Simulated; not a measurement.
## Charge state +1 of V_S in MgS (Fm-3m)

Aim: the structure, spin and electronic states of V_S in MgS (Fm-3m) with charge +1. The model is a cell of 32 host atoms with 1 S taken out.

Program: an electronic-structure code. Level of theory: plane-wave PAW DFT, PBE; relaxation of all atoms of a supercell at fixed charge in a uniform background. Results are calculated unless marked as measured.

### 1. The structure

The cell holds 31 atoms: 16 Mg and 15 S. Its edges and angles: a = 9.058 Å, b = 9.058 Å, c = 9.058 Å, α = 109.5°, β = 109.5°, γ = 109.5°. It derives from MgS (space group Fm-3m). Nearest the centre at fractional (0.500, 0.500, 0.500): Mg7 at 2.61 Å, Mg6 at 2.61 Å, Mg16 at 2.61 Å, Mg15 at 2.61 Å, Mg12 at 2.61 Å, Mg10 at 2.61 Å, S18 at 3.70 Å, S31 at 3.70 Å. The cell carries charge +1.

Screening for the image-charge correction: ε∞ = 5.53, ε0 = 14.81, from a response run on this crystal (DFPT, PBEsol) at that run's own cell.

The cell's shortest repeat is 9.1 Å.

Spin is on, and the cell's moment is fixed at 1 μB.

### 2. Relaxation, PBE

Random displacements of about 0.05 Å break the site symmetry at the start, so that the relaxation can reach a distorted minimum if there is one. Forces are taken at one point at (¼, ¼, ¼). The cell holds 1 electron fewer than the neutral one, with a uniform background that keeps it neutral on the whole. The electron count is odd, so at least one spin is unpaired; this run locks the moment at 1 μB.

Contents of qp1_M1.relax/input.yaml:

```yaml
crystal:
  lattice:
    - [-5.22973284, 5.22973284, 5.22973284]
    - [5.22973284, -5.22973284, 5.22973284]
    - [5.22973284, 5.22973284, -5.22973284]
  atoms:
    - { symbol: Mg, position: [0.0, 0.0, 0.0] }
    - { symbol: Mg, position: [0.0, 0.25, 0.75] }
    - { symbol: Mg, position: [0.0, 0.5, 0.5] }
    - { symbol: Mg, position: [0.0, 0.75, 0.25] }
    - { symbol: Mg, position: [0.25, 0.0, 0.75] }
    - { symbol: Mg, position: [0.25, 0.25, 0.5] }
    - { symbol: Mg, position: [0.25, 0.5, 0.25] }
    - { symbol: Mg, position: [0.25, 0.75, 0.0] }
    - { symbol: Mg, position: [0.5, 0.0, 0.5] }
    - { symbol: Mg, position: [0.5, 0.25, 0.25] }
    - { symbol: Mg, position: [0.5, 0.5, 0.0] }
    - { symbol: Mg, position: [0.5, 0.75, 0.75] }
    - { symbol: Mg, position: [0.75, 0.0, 0.25] }
    - { symbol: Mg, position: [0.75, 0.25, 0.0] }
    - { symbol: Mg, position: [0.75, 0.5, 0.75] }
    - { symbol: Mg, position: [0.75, 0.75, 0.5] }
    - { symbol: S, position: [0.0, 0.0, 0.5] }
    - { symbol: S, position: [0.0, 0.25, 0.25] }
    - { symbol: S, position: [0.0, 0.5, 0.0] }
    - { symbol: S, position: [0.0, 0.75, 0.75] }
    - { symbol: S, position: [0.25, 0.0, 0.25] }
    - { symbol: S, position: [0.25, 0.25, 0.0] }
    - { symbol: S, position: [0.25, 0.5, 0.75] }
    - { symbol: S, position: [0.25, 0.75, 0.5] }
    - { symbol: S, position: [0.5, 0.0, 0.0] }
    - { symbol: S, position: [0.5, 0.25, 0.75] }
    - { symbol: S, position: [0.5, 0.5, 0.5] }
    - { symbol: S, position: [0.5, 0.75, 0.25] }
    - { symbol: S, position: [0.75, 0.0, 0.75] }
    - { symbol: S, position: [0.75, 0.25, 0.5] }
    - { symbol: S, position: [0.75, 0.5, 0.25] }
    - { symbol: S, position: [0.75, 0.75, 0.0] }
  supercell: [1, 1, 1]
  defects: [{ vacancy: 26 }]
total_charge: 1
basis:
  ecutwfc: 420
  xc_grid: 2
hamiltonian:
  xc: pbe
kpoints:
  mp_grid: { grid: [1, 1, 1], shift: [0.25, 0.25, 0.25] }
magnetization:
  spin_polarized: true
  initial_magnetization: 1
  spin_locking: { lock_magnetization: hard }
scf:
  occupations: { method: fixed }
  max_iter: 100
output:
  forces: true
  charged_corrections:
    epsilon: 5.53
    static_epsilon: 14.81
    defect_position: [0.5, 0.5, 0.5]
relax:
  f_tol: 0.02
  max_steps: 60
  random_displacement: { amplitude: 0.05, seed: 4887 }
checkpoint:
  write: "../qp1_M1.relax.run"
  compress: false
  write_wavefunctions: true
  write_every: 100000
```

Run with:

```sh
$ dft run input.yaml --threads 8 --pin off --max-ram 17899MiB --backend cpu --events-out ev --progress --plain --runs-dir out
```

Numbers of over 12 decimals in the logs are rounded to 6 here.

Log:

```text
[... repeated set-up lines and file paths are left out, and long positions are rounded to six places ...]
Engine: dft, aarch64-unknown-linux-gnu
Pseudopotentials: kind: paw
Pseudopotential: Mg, paw, valence charge 10, recommended cutoff 420 eV (normal), Mg.paw
Pseudopotential: S, paw, valence charge 6, recommended cutoff 420 eV (normal), S.paw
Functional definition: PBE
  parameter kappa = 0.804
  parameter beta = 0.066725
  exchange = pbe_x(kappa = kappa, mu = beta*pi^2/3)
  correlation = pbe_c(beta = beta)
Crystal: 31 atoms, lattice volume = 572.135 Å³
Basis set: ecut = 420 eV, 11057 PW (Γ), exchange–correlation on 128×128×128 points (8 copies of the dense FFT grid, shifted against one another)
Bands: 156, of which v1, the nominal top of the filled ones, is band 125 counted from 1 (124 counted from 0)
Symmetry: 1 space group operations
k-points: 1
Non-local potential: Mg, projectors of the file, l = 0: 3, l = 1: 2, l = 2: 1
Non-local potential: S, projectors of the file, l = 0: 2, l = 1: 2, l = 2: 2
PAW form: soft (Blöchl's): semilocal exchange-correlation on the pseudo side does not see the compensation charge
PAW one-centre angular grid: Mg, 110 points (default); XC on 64 Gauss nodes
PAW one-centre angular grid: S, 110 points (default); XC on 64 Gauss nodes
Initial density: superposition of atomic densities (chi_scale 0.1, normalization cell, long waves kept (reshape's long-wave potential 0.12 eV rms))
Starting moments: Σ|m| = 1 μB on 31 of 31 sites
Initial wavefunctions: pseudopotential atomic-orbital guess
Functional: x = pbe(κ = 0.804, μ = 0.219515), c = pbe(β = 0.066725)
iter 1 solved again at ethr=2.54e-3 eV; its pass at ethr=3.10e-3 eV (dr2=6.32e0 eV) is discarded
SCF iter   1: F=—  HF=-44361.259492 eV  |F-HF|=—  |Δ(HF+E_count)|=         —  Δρ=2.30e-2 (↑1.84e-2 ↓2.30e-2)  dr2=6.34e0  dr2_m=5.81e-2  M=1.000 μB ∫|m|=1.007 μB  β_m=0.30  ethr=2.54e-3  ⟨swp⟩=1.0  Hψ=1207  notcnv=0  defer=44
preconditioner: auto → Resta (q_TF=auto, 2.375 Å⁻¹)  ε∞=4.0  [insulator: Δε(μ)=1.945 eV  Ē_g=9.937 eV  n_scr=134 (ndim 8)  ℏωp=17.1 eV  f_vac=0.000  ε∞_Penn≈4.0]
spin=Collinear: Resta preconditioning applied to the charge; magnetization (m = ρ↑ − ρ↓) channel mixes plain (no charge-response kernel on spin).
SCF iter   2: F=—  HF=-44360.612298 eV  |F-HF|=—  |Δ(HF+E_count)|=   6.47e-1  Δρ=1.59e-2 (↑1.28e-2 ↓1.59e-2)  dr2=3.15e0  dr2_m=3.12e-2  M=1.000 μB ∫|m|=1.012 μB  β_m=0.62  ethr=2.54e-3  ⟨swp⟩=2.0  Hψ=276  notcnv=0  defer=56
SCF iter   3: F=—  HF=-44360.683469 eV  |F-HF|=—  |Δ(HF+E_count)|=   7.12e-2  Δρ=2.13e-3 (↑1.99e-3 ↓2.13e-3)  dr2=8.06e-2  dr2_m=5.13e-4  M=1.000 μB ∫|m|=1.052 μB  β_m=0.75  ethr=1.26e-3  ⟨swp⟩=2.5  Hψ=540  notcnv=0  defer=44
SCF iter   4: F=—  HF=-44360.737888 eV  |F-HF|=—  |Δ(HF+E_count)|=   5.44e-2  Δρ=3.99e-4 (↑3.57e-4 ↓3.99e-4)  dr2=2.10e-3  dr2_m=1.79e-5  M=1.000 μB ∫|m|=1.061 μB  β_m=0.88  ethr=3.24e-5  ⟨swp⟩=3.0  Hψ=383  notcnv=0  defer=58
SCF iter   5: F=—  HF=-44360.739026 eV  |F-HF|=—  |Δ(HF+E_count)|=   1.14e-3  Δρ=8.33e-5 (↑8.30e-5 ↓8.33e-5)  dr2=1.94e-4  dr2_m=2.07e-7  M=1.000 μB ∫|m|=1.061 μB  β_m=0.90  ethr=8.43e-7  ⟨swp⟩=2.5  Hψ=438  notcnv=0  defer=59
SCF iter   6: F=—  HF=-44360.739133 eV  |F-HF|=—  |Δ(HF+E_count)|=   1.07e-4  Δρ=1.83e-5 (↑1.81e-5 ↓1.83e-5)  dr2=6.94e-6  dr2_m=1.73e-8  M=1.000 μB ∫|m|=1.061 μB  β_m=0.95  ethr=7.79e-8  ⟨swp⟩=2.0  Hψ=411  notcnv=0  defer=59
SCF iter   7: F=-44360.739143 eV  HF=-44360.739142 eV  |F-HF|=2.29e-7  |Δ(HF+E_count)|=   9.48e-6  Δρ=4.61e-6 (↑4.41e-6 ↓4.61e-6)  dr2=5.34e-7  dr2_m=7.68e-10  M=1.000 μB ∫|m|=1.061 μB  ethr=2.79e-9  ⟨swp⟩=3.0  Hψ=818  notcnv=0
SCF 1 converged in 7 iterations: F = -44360.739143 eV  dr2 = 5.34e-7
  greatest PAW one-centre occupation: 1.000 electrons in one spin orbital (limit 2), on the Mg atom at site 8 (counted from 0), in its partial waves of l = 0
relax step   1: F+E_penalty+E_count = -44360.73914264 eV  Δ(F+E_penalty+E_count) = +0.000e0 eV  max|allowed force component| = 6.287e-1 eV/Å  Δτ_max = 0.0000 Å  (7 SCF iters, dr2 threshold 1.00e-5 eV, accepted)
[... the SCF cycles and remarks between the steps are left out from here to the last step ...]
relax step   2: F+E_penalty+E_count = -44361.00674463 eV  Δ(F+E_penalty+E_count) = -2.676e-1 eV  max|allowed force component| = 2.387e-1 eV/Å  Δτ_max = 0.1388 Å  (5 SCF iters, dr2 threshold 2.47e-5 eV, accepted)
relax step   3: F+E_penalty+E_count = -44361.07085691 eV  Δ(F+E_penalty+E_count) = -6.411e-2 eV  max|allowed force component| = 1.036e-2 eV/Å  Δτ_max = 0.0499 Å  (5 SCF iters, dr2 threshold 3.56e-6 eV, accepted)
iter 1 solved again at ethr=5.08e-10 eV; its pass at ethr=3.10e-3 eV (dr2=1.27e-6 eV) is discarded
SCF iter   1: F=—  HF=-44361.070857 eV  |F-HF|=—  |Δ(HF+E_count)|=         —  Δρ=6.76e-6 (↑6.25e-6 ↓6.76e-6)  dr2=1.27e-6  dr2_m=4.71e-9  M=1.000 μB ∫|m|=1.057 μB  β_m=0.30  ethr=5.08e-10  ⟨swp⟩=1.0  Hψ=764  notcnv=0  defer=53
SCF iter   2: F=—  HF=-44361.070857 eV  |F-HF|=—  |Δ(HF+E_count)|=   1.87e-7  Δρ=5.25e-6 (↑4.89e-6 ↓5.25e-6)  dr2=7.72e-7  dr2_m=2.67e-9  M=1.000 μB ∫|m|=1.057 μB  β_m=0.65  ethr=5.08e-10  ⟨swp⟩=1.5  Hψ=260  notcnv=0  defer=53
SCF iter   3: F=-44361.070857 eV  HF=-44361.070857 eV  |F-HF|=3.48e-9  |Δ(HF+E_count)|=   3.48e-7  Δρ=5.99e-7 (↑5.32e-7 ↓5.99e-7)  dr2=8.61e-9  dr2_m=7.20e-11  M=1.000 μB ∫|m|=1.057 μB  ethr=4.02e-11  ⟨swp⟩=2.0  Hψ=940  notcnv=0
SCF 4 converged in 3 iterations: F = -44361.070857 eV  dr2 = 8.61e-9
relax step   4: F+E_penalty+E_count = -44361.07085717 eV  Δ(F+E_penalty+E_count) = -2.631e-7 eV  max|allowed force component| = 1.037e-2 eV/Å  Δτ_max = 0.0000 Å  (3 SCF iters, accepted)
NSCF: frozen V_eff on 1 k-points
the band table was solved once a step of the walk had ended and its energy, with any forces and stress, was formed, with the checks that follow a solve (1460 applications of the Hamiltonian). They found nothing against the state; [...]
SCF converged after 3 iterations
Magnetization: 1.0000 μB (125.0000 up, 124.0000 down)
Absolute magnetization: 1.0560 μB (∫|ρ↑−ρ↓|, with the PAW one-centre terms)
Spin contamination: 0.0029 ħ² per cell (⟨S²⟩ above its minimum at these occupations)
Per-site moments (μB) at R_I (Å): [(0.0021398, 1.078461), (0.00357063, 1.078685), (0.002141, 1.078329), [... 28 left out ...]
Free energy (F): -44361.070857 eV
Harris-Foulkes:  -44361.070857 eV  (|F-HF|=3.48e-9)
Internal energy: -44361.070857 eV  (E = F + TS)
E sigma→0 (E₀):  -44361.070857 eV
Fermi energy:    7.294365 (↑ 7.294365, ↓ 5.605114) eV
--- Per-component energies (eV) ---
  E_band       = -5441.235625
  E_kinetic    = 2838.076812
  E_local      = -27235.124471  (includes V_loc(G=0)·N_el)
  E_nonlocal   = 1943.986714
  E_hartree    = 9737.593845
  E_xc         = -1932.478678
  E_vxc        = -1926.247092  (∫ρ·V_xc dr)
  E_paw        = -13690.266038  (= ΣΔE_a)
  E_vpaw       = -537.112948  (= ΣTr[D̂ρ^β])
  E_aug_tail   = -0.000020  (compensation charges beyond the density's cutoff)
  E_ewald      = -16022.859021
  E_smearing   = -0.000000  (= −TS)
  E_closure    = -0.000000  (closes the sum)
  E_deformation_potential = 12.886880  (in the stress; not in F)
  Σ components = -44361.070857   (vs F -44361.070857, Δ=0.00e0)
--- Forces (eV/Å), atoms counted from 1 ---
  atom   1  Mg    -0.00169167    -0.00031045    -0.00373045
  atom   2  Mg     0.00212518    -0.00019334     0.00151208
  atom   3  Mg    -0.00155601    -0.00531623    -0.00330458
  atom   4  Mg     0.00150213     0.00118778    -0.00490513
  atom   5  Mg    -0.00119389     0.00341516    -0.00154974
  atom   6  Mg    -0.00306504    -0.00496488     0.00519536
  atom   7  Mg    -0.00270814    -0.00696046     0.00143306
  atom   8  Mg     0.00015159    -0.00268232    -0.00183270
  atom   9  Mg    -0.00187420     0.00107903     0.00469723
  atom  10  Mg     0.00696921     0.00080124    -0.00074825
  atom  11  Mg     0.00440465     0.00009143    -0.00012965
  atom  12  Mg     0.00202220    -0.00024470    -0.00514316
  atom  13  Mg    -0.00064374     0.00260046    -0.00162289
  atom  14  Mg     0.00189793    -0.00566247    -0.00228516
  atom  15  Mg     0.00170201    -0.00378134    -0.00020617
  atom  16  Mg    -0.00091370    -0.00216262    -0.00188235
  atom  17  S      0.00118629     0.00200061    -0.00178484
  atom  18  S     -0.00091281     0.00321093     0.00519686
  atom  19  S     -0.00241386    -0.00605508     0.00200755
  atom  20  S      0.00045137     0.00555818    -0.00310676
  atom  21  S     -0.00138777    -0.00078146    -0.00109532
  atom  22  S     -0.00104899    -0.00046581    -0.00143691
  atom  23  S     -0.00435814    -0.00039779     0.00548738
  atom  24  S     -0.00164097     0.00362386     0.00075982
  atom  25  S     -0.00075089     0.00296824     0.01037035
  atom  26  S      0.00122169    -0.00150134    -0.00081885
  atom  27  S      0.00077223     0.00249601    -0.00268879
  atom  28  S     -0.00148503     0.00205885    -0.00263590
  atom  29  S      0.00246608     0.00623206     0.00032255
  atom  30  S     -0.00098874     0.00218627    -0.00104304
  atom  31  S      0.00176108     0.00193676     0.00493016
  max |Σ_I F_I| component: 3.82e-5 eV/Å
--- Charged-cell corrections in eV (Makov–Payne, q = +1.000 e, ε = 14.810) ---
  F (periodic)     = -44361.070857  (uncorrected; the corrections below are reported, never added to it)
  E_corr1          = +0.169148  (monopole, q²α_M/2εL)
  F Makov-Payne    = -44360.901709  (F + E_corr1; no measured alignment; for a localised charge, not one spread in a band: unchecked)
  no potential alignment in this run, which stands beside a crystal: run the host's input off dft write-host-input, and read the two finished runs by dft place-levels (neither reads a slab, a wire or a sheet, whose cell leaves a vacuum)
--- Band table (eV) ---
  k-point 0 ↑: bands = ["-68.9306", "-68.9303", "-68.9302", "-68.9299", [... 148 left out ...] "12.9867", "13.2110", "13.2122", "13.2128"]
  k-point 0 ↓: bands = ["-68.9292", "-68.9290", "-68.9289", "-68.9285", [... 148 left out ...] "13.1411", "13.2958", "13.2971", "13.2976"]
--- Relaxed structure (4 steps of the walk, 4 accepted, 0 SCFs on fresh bases) ---
  F+E_penalty+E_count = -44361.07085717 eV   max|allowed force component| = 1.037e-2 eV/Å
  atoms:
    - { symbol: Mg, position: [-0.000971, -0.001214, -0.001098] }
    - { symbol: Mg, position: [-0.001161, 0.248534, 0.748733] }
    - { symbol: Mg, position: [-0.000914, 0.498786, 0.499043] }
    - { symbol: Mg, position: [-0.001025, 0.748685, 0.248623] }
    - { symbol: Mg, position: [0.248847, -0.001314, 0.748762] }
    - { symbol: Mg, position: [0.241201, 0.240856, 0.499158] }
    - { symbol: Mg, position: [0.241583, 0.498661, 0.241615] }
    - { symbol: Mg, position: [0.249035, 0.748611, -0.001005] }
    - { symbol: Mg, position: [0.498769, -0.001427, 0.498806] }
    - { symbol: Mg, position: [0.498938, 0.240606, 0.240656] }
    - { symbol: Mg, position: [0.498982, 0.498548, -0.001231] }
    - { symbol: Mg, position: [0.498996, 0.756278, 0.756326] }
    - { symbol: Mg, position: [0.748788, -0.001433, 0.248680] }
    - { symbol: Mg, position: [0.749210, 0.248626, -0.000913] }
    - { symbol: Mg, position: [0.757043, 0.498543, 0.756811] }
    - { symbol: Mg, position: [0.756760, 0.756420, 0.498853] }
    - { symbol: S, position: [-0.001135, -0.001436, 0.498705] }
    - { symbol: S, position: [0.003681, 0.250956, 0.251352] }
    - { symbol: S, position: [-0.000795, 0.498620, -0.000864] }
    - { symbol: S, position: [-0.006057, 0.746228, 0.746335] }
    - { symbol: S, position: [0.251408, 0.003674, 0.251349] }
    - { symbol: S, position: [0.251440, 0.251136, 0.003789] }
    - { symbol: S, position: [0.251243, 0.498566, 0.746480] }
    - { symbol: S, position: [0.251285, 0.746199, 0.498809] }
    - { symbol: S, position: [0.498617, -0.001760, -0.001437] }
    - { symbol: S, position: [0.499050, 0.251058, 0.746458] }
    - { symbol: S, position: [0.499013, 0.746243, 0.251322] }
    - { symbol: S, position: [0.746540, -0.006108, 0.746388] }
    - { symbol: S, position: [0.746280, 0.251074, 0.498641] }
    - { symbol: S, position: [0.746490, 0.498653, 0.251239] }
    - { symbol: S, position: [0.746314, 0.745978, -0.006331] }
```

Wall time 13 s (8 threads of Arm Neoverse V1, shared host); peak memory 1.3 GiB; 98 s of CPU time.

The steps of the relaxation:

```csv
step,energy less that of the first step (eV),largest force component (eV/Å)
1,0.0000,0.6287
2,-0.2676,0.2387
3,-0.3317,0.0104
4,-0.3317,0.0104
```

The atoms that moved most (Å, from the sites as typed, ahead of the random displacement, the mean shift of all atoms taken out):

```csv
atom,dx,dy,dz,length
Mg10,-0.085,-0.001,0.001,0.085
Mg15,-0.001,0.084,0.000,0.084
Mg6,0.002,0.002,-0.083,0.083
Mg16,0.000,0.000,0.082,0.082
Mg12,0.079,-0.001,0.001,0.079
Mg7,0.001,-0.077,0.000,0.077
S31,-0.027,-0.027,0.000,0.038
S29,0.026,-0.028,0.000,0.038
```

Final coordinates:

```xyz
31
Lattice="-5.2297 5.2297 5.2297 5.2297 -5.2297 5.2297 5.2297 5.2297 -5.2297" Properties=species:S:1:pos:R:3 pbc="T T T"
Mg   -0.0070   -0.0045   -0.0057
Mg    5.2215    2.6098   -2.6220
Mg    5.2232   -0.0034   -0.0061
Mg    5.2210   -2.6205    2.6098
Mg    2.6076    5.2241   -2.6213
Mg    2.6087    2.6123   -0.0894
Mg    2.6080   -0.0809    2.6077
Mg    2.6074   -2.6179    5.2227
Mg   -0.0073    5.2245   -0.0077
Mg   -0.0924    2.6096    2.6091
Mg   -0.0087   -0.0042    5.2233
Mg    5.3009    2.6099    2.6094
Mg   -2.6229    5.2240    2.6079
Mg   -2.6227    2.6131    5.2232
Mg    2.6060    5.3098    2.6085
Mg    2.6071    2.6106    5.3047
S     2.6065    2.6097   -2.6215
S     2.6077    0.0213    0.0172
S     2.6073   -2.6163    2.6080
S     7.8374   -0.0311   -0.0322
S     0.0189    2.6101    0.0195
S     0.0182    0.0214    2.6085
S     5.1973    2.6105    0.0174
S     5.1969    0.0204    2.6079
S    -2.6244    2.6093    2.6060
S     2.6068    5.2007    0.0191
S     2.6073    0.0214    5.1980
S    -0.0327    7.8396   -0.0311
S     0.0180    5.1976    2.6081
S     0.0178    2.6100    5.1979
S    -0.0349   -0.0314    7.8374
```

The largest force component ends at 0.0104 eV/Å, within the tolerance of 0.02 eV/Å. The energy fell by 0.33 eV, counted from the randomly displaced start.

The atoms nearest to the centre after the run:

```
atom  distance (Å)
Mg12         2.686
Mg16         2.690
Mg15         2.695
 Mg7         2.696
 Mg6         2.704
Mg10         2.707
 S31         3.651
 S28         3.653
 S20         3.653
 S24         3.660
 S27         3.660
 S29         3.663
 S23         3.663
 S30         3.663
 S26         3.664
 S22         3.670
```

### 3. A series in cutoff

Contents of qp1_M1.e250/input.yaml:

```yaml
crystal:
  checkpoint: "../qp1_M1.relax.run"
  host: checkpoint
total_charge: 1
basis:
  ecutwfc: 250
  xc_grid: 2
hamiltonian:
  xc: pbe
kpoints:
  mp_grid: { grid: [2, 2, 2], shift: [0.5, 0.5, 0.5] }
magnetization:
  spin_polarized: true
  initial_magnetization: 1
  spin_locking: { lock_magnetization: hard }
scf:
  occupations: { method: fixed }
  max_iter: 100
output:
  forces: true
  charged_corrections:
    epsilon: 5.53
    static_epsilon: 14.81
    defect_position: [0.5, 0.5, 0.5]
  eigenvalues: true
checkpoint:
  write: "../qp1_M1.e250.run"
  compress: false
  write_wavefunctions: false
  write_every: 100000
```

Single points on the same structure, on Arm Neoverse V1, shared host:

```
    setting  threads  energy less the last (eV)  largest force (eV/Å)  SCF cycles   time  peak memory (GiB)
ecutwfc 250        8                     4.2664                 0.022           8  9.7 s                1.7
ecutwfc 300        8                     0.4785                 0.013           8   13 s                2.1
ecutwfc 350        8                     0.0415                 0.012           8   17 s                2.6
ecutwfc 420        8                     0.0086                 0.012           8   20 s                3.2
ecutwfc 500        8                     0.0036                 0.012           8   27 s                4.0
ecutwfc 600        8                     0.0011                 0.012           8   38 s                5.0
ecutwfc 750        8                     0.0000                 0.012           8   49 s                6.7
```

### 4. Summary of results

* charge: +1
* total moment: 1.00 μB, locked in the input
* energy gained in the first finished relaxation of this state as set up: 0.33 eV, from the randomly displaced start
* largest displacement from the ideal sites: 0.08 Å
* atoms nearest to the centre: Mg 2.69, Mg 2.69, Mg 2.69, Mg 2.70, Mg 2.70, Mg 2.71 Å

At charge +1 the cell relaxes by 0.33 eV from its start (a figure that depends in part on that start) in its first finished relaxation; after the last one (PBE) atoms stand up to 0.08 Å from the ideal sites. The energy fell by 0.332 eV from the randomly displaced start; against the sites as typed, Mg10 ends farthest off, by 0.08 Å, once the mean shift is taken out. The character of the states at the filling edge was not obtained, because no run with that analysis finished for this charge. What this leaves open: one k-point off the zone centre stands for the whole zone; PBE makes the gap too small and tends to spread out bound carriers.

[Logs are printed without paths, hosts, clocks, repeated set-up lines and the standing remarks that a program may print on its own settings, such as how far it seeks lower states.]

[Hosts, paths, dates, database ids (printed as entryN), source tags and the programs' standing remarks are cut or masked in the printed files.]

[A defect's name tells the site on which it was built; relaxed atoms can leave that site.]

[For some hosts the program warned that the k-mesh of the response run may be too coarse for force constants and the static dielectric constant; such warnings are not shown here.]
